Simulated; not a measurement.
# Elastic response of SiH13C6BrN2 (P2_1/c) (92 atoms), part 2 of 3

How stiff is SiH13C6BrN2 (P2_1/c) (92 atoms), and how do its levels respond to strain?

Kohn-Sham DFT, PBEsol, PAW (set soft_2), plane waves.

The cell: 4 Si, 52 H, 24 C, 4 Br and 8 N. Sampling is at Γ alone.

So far. Step 2 (Single point at the start): The r.m.s. force at the start is 0.34 eV/Å. Step 3 (Cell and atoms relaxed): The relaxation converged after 20 steps, with a largest force component of 0.0058 eV/Å.

## Step 4: Single point at the relaxed geometry

One more single point at the end of the walk gives the fuller output and checks the residual forces.

File input.yaml:

```yaml
crystal:
  lattice:
    - [10.64068, 0.0, 0.23598]
    - [0.0, 9.09707, 0.0]
    - [-5.0654, 0.0, 11.34156]
  atoms:
    - { symbol: Si, position: [0.16477, 0.37686, 0.22737] }
    - { symbol: Si, position: [0.83523, 0.87686, 0.27263] }
    - { symbol: Si, position: [0.83523, 0.62314, 0.77263] }
    - { symbol: Si, position: [0.16477, 0.12314, 0.72737] }
    - { symbol: H, position: [0.35788, 0.45998, 0.09953] }
    - { symbol: H, position: [0.64212, 0.95998, 0.40047] }
    [... 80 atom lines left out ...]
    - { symbol: "N", position: [0.65389, 0.64596, 0.74693] }
    - { symbol: "N", position: [0.34611, 0.14596, 0.75307] }
    - { symbol: "N", position: [0.53863, 0.36546, 0.22984] }
    - { symbol: "N", position: [0.46137, 0.86546, 0.27016] }
    - { symbol: "N", position: [0.46137, 0.63454, 0.77016] }
    - { symbol: "N", position: [0.53863, 0.13454, 0.72984] }
kpoints:
  mp_grid: { grid: [1, 1, 1] }
hamiltonian:
  xc: pbesol
scf:
  occupations: { method: fixed }
output:
  forces: true
  stress: true
  populations: true
  dos:
    method: { smearing: { sigma: 0.1 } }
    de: 0.1
    projected: { site_lists: { Br: [Br], C: [C], H: [H], "N": ["N"], Si: [Si] } }
  eigenvalues: true
  write_density: true
  write_potential: true
  volumetric_format: npy
  elf: true
```

On the command line:

```
$ dft run input.yaml --threads 4 --pin off --max-ram 8192MiB --backend cpu --events-out ev --progress --plain --runs-dir out
```

Numbers of over 12 decimals in the logs are rounded to 6 here.

Output:

```text
[...]
Crystal: 92 atoms, lattice volume = 1108.726 Å³
Basis set: ecut = 420 eV, 21713 PW (Γ), exchange–correlation on 144×128×180 points (8 copies of the dense FFT grid, shifted against one another)
Bands: 208, of which v1, the nominal top of the filled ones, is band 116 counted from 1 (115 counted from 0)
Symmetry: 4 space group operations
[...]
k-points: 1
[...]
SCF iter   1: F=—  HF=-23214.691444 eV  |F-HF|=—  |Δ(HF+E_count)|=         —  Δρ=7.57e-3  dr2=1.11e0  ethr=1.77e-3  ⟨swp⟩=5.0  Hψ=760  notcnv=0  defer=89
[...]
SCF iter   9: F=-23214.410139 eV  HF=-23214.410138 eV  |F-HF|=1.12e-7  |Δ(HF+E_count)|=   9.98e-7  Δρ=2.30e-6  dr2=9.16e-8  ethr=4.31e-11  ⟨swp⟩=21.0  Hψ=2351  notcnv=0
SCF 1 converged in 9 iterations: F = -23214.410139 eV  dr2 = 9.16e-8
[...]
WARN: The input density's exchange-correlation potential varies sharply where the density is thin. Do not read a vacuum level from v_tot or v_xc, or from such a field of the output density. On a cell that repeats whose density bears no net charge and no dipole along the vacuum's axis use v_es (v_loc + v_h of the components); [...]
SCF converged after 9 iterations
Free energy (F): -23214.410139 eV
[...]
Internal energy: -23214.410139 eV  (E = F + TS)
E sigma→0 (E₀):  -23214.410139 eV
Fermi energy:    -0.497010 eV
[...]
--- Forces (eV/Å), atoms counted from 1 ---
  atom   1  Si    -0.00590006    -0.00194106    -0.00055652
  atom   2  Si     0.00590006    -0.00194106     0.00055652
  atom   3  Si     0.00590006     0.00194106     0.00055652
  atom   4  Si    -0.00590006     0.00194106    -0.00055652
  atom   5  H      0.00043542     0.00049684    -0.00400822
  atom   6  H     -0.00043542     0.00049684     0.00400822
  atom   7  H     -0.00043542    -0.00049684     0.00400822
  atom   8  H      0.00043542    -0.00049684    -0.00400822
  atom   9  H      0.00074358     0.00033926    -0.00122417
  atom  10  H     -0.00074358     0.00033926     0.00122417
  atom  11  H     -0.00074358    -0.00033926     0.00122417
  atom  12  H      0.00074358    -0.00033926    -0.00122417
  atom  13  H      0.00213084     0.00036940     0.00093028
  atom  14  H     -0.00213084     0.00036940    -0.00093028
[...]
atom  91  N      0.00326063    -0.00288092    -0.00077444
  atom  92  N     -0.00326063    -0.00288092     0.00077444
  max |Σ_I F_I| component: 1.30e-18 eV/Å
--- Stress (GPa, compression-positive) ---
       -0.004487       0.000000      -0.011970
        0.000000       0.041260       0.000000
       -0.011971       0.000000      -0.006905
  P = ⅓ Tr σ = 0.0100 GPa (0.100 kbar)
--- Band table (eV) ---
[...]
--- Löwdin populations: 92 sites ---
  site symbol       q [e]
     0     Si      2.7577
     1     Si      2.7577
     2     Si      2.7577
[...]
91      N      5.1181
  spilling = 0.011788 (of n_electrons = 232.000000)
```

Run time: 9.7 s. Hardware: 4 threads of Arm Neoverse V1, shared host; peak memory 1.1 GiB.

The program notes that the exchange-correlation potential is rough where the density is thin.

The run gave:

| Property | Result |
| --- | --- |
| free energy | -23214.4101 eV |
| free energy per atom | -252.3305 eV/atom |
| SCF cycles | 9 |
| pressure | 0.009956 GPa |
| r.m.s. force component | 0.00294 eV/Å |
| longest force | 0.0104 eV/Å |
| Fermi energy | -0.497 eV |
| gap (highest filled to lowest empty level) | 3.951 eV |
| spilling of the projection | 0.01179 |

## Step 5: Volume -3 %

The relaxed cell is scaled evenly and the atoms are relaxed again; the stress at the end gives one point of P(V).

input.yaml, the sections that differ from step 4:

```yaml
crystal:
  lattice:
    - [10.53319, 0.0, 0.2336]
    - [0.0, 9.00517, 0.0]
    - [-5.01423, 0.0, 11.22699]
  atoms:
    [... the 92 atom lines of step 4 ...]
output:
  forces: true
  eigenvalues: true
  stress: true
relax:
  f_tol: 0.05
  max_steps: 70
# kpoints, hamiltonian, scf: as in step 4
```

Output:

```text
Warning: output.stress: scf.convergence.dr2_threshold = 1e-7 eV (the SCF's general default) is looser than the 9.2e-9 eV advised for a printed stress (1e-10 eV for each atom of the cell: 92). What an SCF threshold leaves in a stress goes as its square root, and in the free energy as the threshold itself, and one threshold admits the most on a small cell: [...]
[...]
Crystal: 92 atoms, lattice volume = 1075.464 Å³
Basis set: ecut = 420 eV, 21025 PW (Γ), exchange–correlation on 144×128×180 points (8 copies of the dense FFT grid, shifted against one another)
Bands: 208, of which v1, the nominal top of the filled ones, is band 116 counted from 1 (115 counted from 0)
Symmetry: 4 space group operations
[...]
k-points: 1
[...]
SCF iter   1: F=—  HF=-23214.436972 eV  |F-HF|=—  |Δ(HF+E_count)|=         —  Δρ=7.88e-3  dr2=1.20e0  ethr=1.77e-3  ⟨swp⟩=5.0  Hψ=761  notcnv=0  defer=90
[...]
SCF iter   6: F=—  HF=-23214.124049 eV  |F-HF|=—  |Δ(HF+E_count)|=   1.30e-4  Δρ=6.19e-5  dr2=4.84e-5  ethr=1.68e-7  ⟨swp⟩=2.0  Hψ=228  notcnv=0  defer=90
SCF iter   7: F=-23214.124081 eV  HF=-23214.124082 eV  |F-HF|=5.93e-7  |Δ(HF+E_count)|=   3.34e-5  Δρ=2.55e-5  dr2=7.96e-6  ethr=2.09e-8  ⟨swp⟩=18.0  Hψ=1775  notcnv=0
SCF 1 converged in 7 iterations: F = -23214.124081 eV  dr2 = 7.96e-6
[...]
relax step   1: F+E_penalty+E_count = -23214.12408138 eV  Δ(F+E_penalty+E_count) = +0.000e0 eV  max|allowed force component| = 5.116e-1 eV/Å  Δτ_max = 0.0000 Å  (7 SCF iters, dr2 threshold 6.25e-5 eV, accepted)
[...]
relax step   2: F+E_penalty+E_count = -23214.34872616 eV  Δ(F+E_penalty+E_count) = -2.246e-1 eV  max|allowed force component| = 1.918e-1 eV/Å  Δτ_max = 0.0543 Å  (6 SCF iters, dr2 threshold 1.64e-5 eV, accepted)
[...]
relax step   3: F+E_penalty+E_count = -23214.37938552 eV  Δ(F+E_penalty+E_count) = -3.066e-2 eV  max|allowed force component| = 6.294e-2 eV/Å  Δτ_max = 0.0806 Å  (9 SCF iters, accepted)
[...]
relax step   4: F+E_penalty+E_count = -23214.38634301 eV  Δ(F+E_penalty+E_count) = -6.957e-3 eV  max|allowed force component| = 2.640e-2 eV/Å  Δτ_max = 0.0437 Å  (8 SCF iters, accepted)
SCF converged after 8 iterations
Free energy (F): -23214.386343 eV
[...]
Internal energy: -23214.386343 eV  (E = F + TS)
E sigma→0 (E₀):  -23214.386343 eV
Fermi energy:    -0.354266 eV
[...]
Σ components = -23214.386343   (vs F -23214.386343, Δ=0.00e0)
--- Forces (eV/Å), atoms counted from 1 ---
  atom   1  Si    -0.02640464     0.00415378    -0.00690123
  atom   2  Si     0.02640464     0.00415378     0.00690123
  atom   3  Si     0.02640464    -0.00415378     0.00690123
  atom   4  Si    -0.02640464    -0.00415378    -0.00690123
[...]
atom  92  N     -0.01281048     0.00742540     0.01585327
  max |Σ_I F_I| component: 6.94e-18 eV/Å
--- Stress (GPa, compression-positive) ---
        0.209104       0.000000      -0.060361
        0.000000       0.155894       0.000000
       -0.060362       0.000000       0.097147
  P = ⅓ Tr σ = 0.1540 GPa (1.540 kbar)
--- Band table (eV) ---
[...]
--- Relaxed structure (4 steps of the walk, 4 accepted, 0 SCFs on fresh bases) ---
  F+E_penalty+E_count = -23214.38634301 eV   max|allowed force component| = 2.640e-2 eV/Å
  atoms:
    - { symbol: Si, position: [0.162981, 0.378576, 0.229389] }
    - { symbol: Si, position: [0.837019, 0.878576, 0.270611] }
    - { symbol: Si, position: [0.837019, 0.621424, 0.770611] }
    - { symbol: Si, position: [0.162981, 0.121424, 0.729389] }
[...]
- { symbol: N, position: [0.541152, 0.133493, 0.733726] }
```

It took 28 s on 4 threads; peak memory 1.1 GiB.

The program notes that the SCF threshold is loose for the stress.

The relaxation converged after 4 steps, 0.262 eV below its start, with a largest force component of 0.026 eV/Å.

Volume -3 %: the energy stands 0.0238 eV above that of the reference, at a pressure of 0.154 GPa.

## Step 6: Volume +3 %

The relaxed cell is scaled to another volume.

Input and log are left out; they have the form of those shown for this kind of step.

The job ended after 29 s (4 threads of Arm Neoverse V1, shared host; peak memory 1.1 GiB; 1.8 min of CPU time).

The relaxation converged after 4 steps, 0.243 eV below its start, with a largest force component of 0.023 eV/Å.

Volume +3 %: the energy stands 0.0169 eV above that of the reference, at a pressure of -0.0863 GPa.

## Step 7: Volume -6 %

The relaxed cell is scaled to another volume.

input.yaml, the sections that differ from step 5:

```yaml
crystal:
  lattice:
    - [10.42346, 0.0, 0.23116]
    - [0.0, 8.91136, 0.0]
    - [-4.962, 0.0, 11.11003]
  atoms:
    [... the 92 atom lines of step 4 ...]
# kpoints, hamiltonian, scf, output, relax: as in step 5
```

Output:

```text
[...]
Crystal: 92 atoms, lattice volume = 1042.201 Å³
Basis set: ecut = 420 eV, 20373 PW (Γ), exchange–correlation on 144×120×180 points (8 copies of the dense FFT grid, shifted against one another)
Bands: 208, of which v1, the nominal top of the filled ones, is band 116 counted from 1 (115 counted from 0)
Symmetry: 4 space group operations
[...]
k-points: 1
[...]
SCF iter   1: F=—  HF=-23213.579531 eV  |F-HF|=—  |Δ(HF+E_count)|=         —  Δρ=8.24e-3  dr2=1.30e0  ethr=1.77e-3  ⟨swp⟩=5.0  Hψ=761  notcnv=0  defer=90
[...]
SCF iter   6: F=—  HF=-23213.226161 eV  |F-HF|=—  |Δ(HF+E_count)|=   1.36e-4  Δρ=6.19e-5  dr2=4.61e-5  ethr=1.64e-7  ⟨swp⟩=2.0  Hψ=228  notcnv=0  defer=90
SCF iter   7: F=-23213.226193 eV  HF=-23213.226193 eV  |F-HF|=3.42e-7  |Δ(HF+E_count)|=   3.27e-5  Δρ=2.49e-5  dr2=7.06e-6  ethr=1.98e-8  ⟨swp⟩=18.0  Hψ=1768  notcnv=0
SCF 1 converged in 7 iterations: F = -23213.226193 eV  dr2 = 7.06e-6
[...]
relax step   1: F+E_penalty+E_count = -23213.22619301 eV  Δ(F+E_penalty+E_count) = +0.000e0 eV  max|allowed force component| = 1.083e0 eV/Å  Δτ_max = 0.0000 Å  (7 SCF iters, dr2 threshold 6.25e-5 eV, accepted)
[...]
relax step   2: F+E_penalty+E_count = -23214.15897183 eV  Δ(F+E_penalty+E_count) = -9.328e-1 eV  max|allowed force component| = 3.992e-1 eV/Å  Δτ_max = 0.1158 Å  (6 SCF iters, dr2 threshold 7.33e-5 eV, accepted)
[...]
relax step   3: F+E_penalty+E_count = -23214.29138318 eV  Δ(F+E_penalty+E_count) = -1.324e-1 eV  max|allowed force component| = 1.372e-1 eV/Å  Δτ_max = 0.1705 Å  (7 SCF iters, dr2 threshold 9.96e-6 eV, accepted)
relax step   4: F+E_penalty+E_count = -23214.32294788 eV  Δ(F+E_penalty+E_count) = -3.156e-2 eV  max|allowed force component| = 5.506e-2 eV/Å  Δτ_max = 0.0977 Å  (9 SCF iters, accepted)
[...]
relax step   5: F+E_penalty+E_count = -23214.32712983 eV  Δ(F+E_penalty+E_count) = -4.182e-3 eV  max|allowed force component| = 3.438e-2 eV/Å  Δτ_max = 0.0275 Å  (8 SCF iters, accepted)
SCF converged after 8 iterations
Free energy (F): -23214.327130 eV
[...]
Internal energy: -23214.327130 eV  (E = F + TS)
E sigma→0 (E₀):  -23214.327130 eV
Fermi energy:    -0.194856 eV
[...]
Σ components = -23214.327130   (vs F -23214.327130, Δ=0.00e0)
--- Forces (eV/Å), atoms counted from 1 ---
  atom   1  Si    -0.02507541     0.01249921    -0.01059922
  atom   2  Si     0.02507541     0.01249921     0.01059922
  atom   3  Si     0.02507541    -0.01249921     0.01059922
  atom   4  Si    -0.02507541    -0.01249921    -0.01059922
[...]
atom  92  N     -0.00673023    -0.00057236     0.03438391
  max |Σ_I F_I| component: 3.69e-18 eV/Å
--- Stress (GPa, compression-positive) ---
        0.571856      -0.000000      -0.107665
       -0.000000       0.339181       0.000000
       -0.107666       0.000000       0.319026
  P = ⅓ Tr σ = 0.4100 GPa (4.100 kbar)
--- Band table (eV) ---
[...]
--- Relaxed structure (5 steps of the walk, 5 accepted, 0 SCFs on fresh bases) ---
  F+E_penalty+E_count = -23214.32712983 eV   max|allowed force component| = 3.438e-2 eV/Å
  atoms:
    - { symbol: Si, position: [0.161837, 0.382833, 0.231952] }
    - { symbol: Si, position: [0.838163, 0.882833, 0.268048] }
    - { symbol: Si, position: [0.838163, 0.617167, 0.768048] }
    - { symbol: Si, position: [0.161837, 0.117167, 0.731952] }
[...]
- { symbol: N, position: [0.544394, 0.130983, 0.738196] }
```

Run time: 34 s. Hardware: 4 threads; peak memory 1.1 GiB; 2.1 min of CPU time.

The relaxation converged after 5 steps, 1.10 eV below its start, with a largest force component of 0.034 eV/Å.

Volume -6 %: the energy stands 0.0830 eV above that of the reference, at a pressure of 0.410 GPa.

## Step 8: Volume +6 %

The relaxed cell is scaled to another volume.

Input and log are left out; they have the form of those shown for this kind of step.

It took 30 s on 4 threads of Arm Neoverse V1, shared host; peak memory 1.2 GiB; 1.9 min of CPU time.

The relaxation converged after 4 steps, 0.931 eV below its start, with a largest force component of 0.044 eV/Å.

Volume +6 %: the energy stands 0.0513 eV above that of the reference, at a pressure of -0.161 GPa.

## Step 9: Volume -10 %

The relaxed cell is scaled to another volume.

Input and log are left out; they have the form of those shown for this kind of step.

It took 51 s on 4 threads of Arm Neoverse V1, shared host; peak memory 1 GiB; 3.2 min of CPU time.

The relaxation converged after 8 steps, 3.27 eV below its start, with a largest force component of 0.035 eV/Å.

Volume -10 %: the energy stands 0.222 eV above that of the reference, at a pressure of 0.727 GPa.

## Step 10: Stretched by 1 % along x

The relaxed cell is strained along x alone, which gives the stiffness along x and its coupling to y and z.

input.yaml, the sections that differ from step 7:

```yaml
crystal:
  lattice:
    - [10.74709, 0.0, 0.23598]
    - [0.0, 9.09707, 0.0]
    - [-5.11605, 0.0, 11.34156]
  atoms:
    [... the 92 atom lines of step 4 ...]
# kpoints, hamiltonian, scf, output, relax: as in step 7
```

Output:

```text
[...]
Crystal: 92 atoms, lattice volume = 1119.813 Å³
Basis set: ecut = 420 eV, 21909 PW (Γ), exchange–correlation on 144×128×180 points (8 copies of the dense FFT grid, shifted against one another)
Bands: 208, of which v1, the nominal top of the filled ones, is band 116 counted from 1 (115 counted from 0)
Symmetry: 4 space group operations
[...]
k-points: 1
[...]
SCF iter   1: F=—  HF=-23214.577340 eV  |F-HF|=—  |Δ(HF+E_count)|=         —  Δρ=7.51e-3  dr2=1.07e0  ethr=1.77e-3  ⟨swp⟩=5.0  Hψ=760  notcnv=0  defer=90
[...]
SCF iter   6: F=—  HF=-23214.314421 eV  |F-HF|=—  |Δ(HF+E_count)|=   1.16e-4  Δρ=6.04e-5  dr2=4.85e-5  ethr=1.94e-7  ⟨swp⟩=2.0  Hψ=233  notcnv=0  defer=90
SCF iter   7: F=-23214.314456 eV  HF=-23214.314458 eV  |F-HF|=2.01e-6  |Δ(HF+E_count)|=   3.73e-5  Δρ=2.75e-5  dr2=1.00e-5  ethr=2.09e-8  ⟨swp⟩=19.0  Hψ=1879  notcnv=0
SCF 1 converged in 7 iterations: F = -23214.314456 eV  dr2 = 1.00e-5
[...]
relax step   1: F+E_penalty+E_count = -23214.31445576 eV  Δ(F+E_penalty+E_count) = +0.000e0 eV  max|allowed force component| = 4.263e-1 eV/Å  Δτ_max = 0.0000 Å  (7 SCF iters, dr2 threshold 6.25e-5 eV, accepted)
[...]
relax step   2: F+E_penalty+E_count = -23214.39173366 eV  Δ(F+E_penalty+E_count) = -7.728e-2 eV  max|allowed force component| = 1.727e-1 eV/Å  Δτ_max = 0.0399 Å  (6 SCF iters, dr2 threshold 1.14e-5 eV, accepted)
[...]
relax step   3: F+E_penalty+E_count = -23214.40161744 eV  Δ(F+E_penalty+E_count) = -9.884e-3 eV  max|allowed force component| = 9.306e-2 eV/Å  Δτ_max = 0.0341 Å  (8 SCF iters, accepted)
[...]
relax step   4: F+E_penalty+E_count = -23214.40302153 eV  Δ(F+E_penalty+E_count) = -1.404e-3 eV  max|allowed force component| = 3.081e-2 eV/Å  Δτ_max = 0.0206 Å  (7 SCF iters, accepted)
SCF converged after 7 iterations
Free energy (F): -23214.403022 eV
[...]
Internal energy: -23214.403022 eV  (E = F + TS)
E sigma→0 (E₀):  -23214.403022 eV
Fermi energy:    -0.546246 eV
[...]
Σ components = -23214.403022   (vs F -23214.403022, Δ=0.00e0)
--- Forces (eV/Å), atoms counted from 1 ---
  atom   1  Si     0.01393604    -0.00438242     0.00860076
  atom   2  Si    -0.01393604    -0.00438242    -0.00860076
  atom   3  Si    -0.01393604     0.00438242    -0.00860076
  atom   4  Si     0.01393604     0.00438242     0.00860076
[...]
atom  92  N      0.02147125    -0.00038600    -0.02330772
  max |Σ_I F_I| component: 6.94e-18 eV/Å
--- Stress (GPa, compression-positive) ---
       -0.118922      -0.000000       0.008683
       -0.000000       0.030957      -0.000000
        0.008681      -0.000000      -0.022276
  P = ⅓ Tr σ = -0.0367 GPa (-0.367 kbar)
--- Band table (eV) ---
[...]
--- Relaxed structure (4 steps of the walk, 4 accepted, 0 SCFs on fresh bases) ---
  F+E_penalty+E_count = -23214.40302153 eV   max|allowed force component| = 3.081e-2 eV/Å
  atoms:
    - { symbol: Si, position: [0.166099, 0.376887, 0.225957] }
    - { symbol: Si, position: [0.833901, 0.876887, 0.274043] }
    - { symbol: Si, position: [0.833901, 0.623113, 0.774043] }
    - { symbol: Si, position: [0.166099, 0.123113, 0.725957] }
[...]
- { symbol: N, position: [0.536354, 0.134235, 0.728149] }
```

Wall time 27 s (4 threads); peak memory 1.1 GiB.

The relaxation converged after 4 steps, 0.0886 eV below its start, with a largest force component of 0.031 eV/Å.

Stretched by 1 % along x: the energy stands 0.00712 eV above that of the reference, at a pressure of -0.0367 GPa.

(Part 2 of 3 ends here.)

[Logs are printed without paths, hosts, clocks, repeated set-up lines and the standing remarks that a program may print on its own settings, such as how far it seeks lower states.]

[Hosts, paths, dates, database ids (printed as entryN), source tags and the programs' standing remarks are cut or masked in the printed files.]
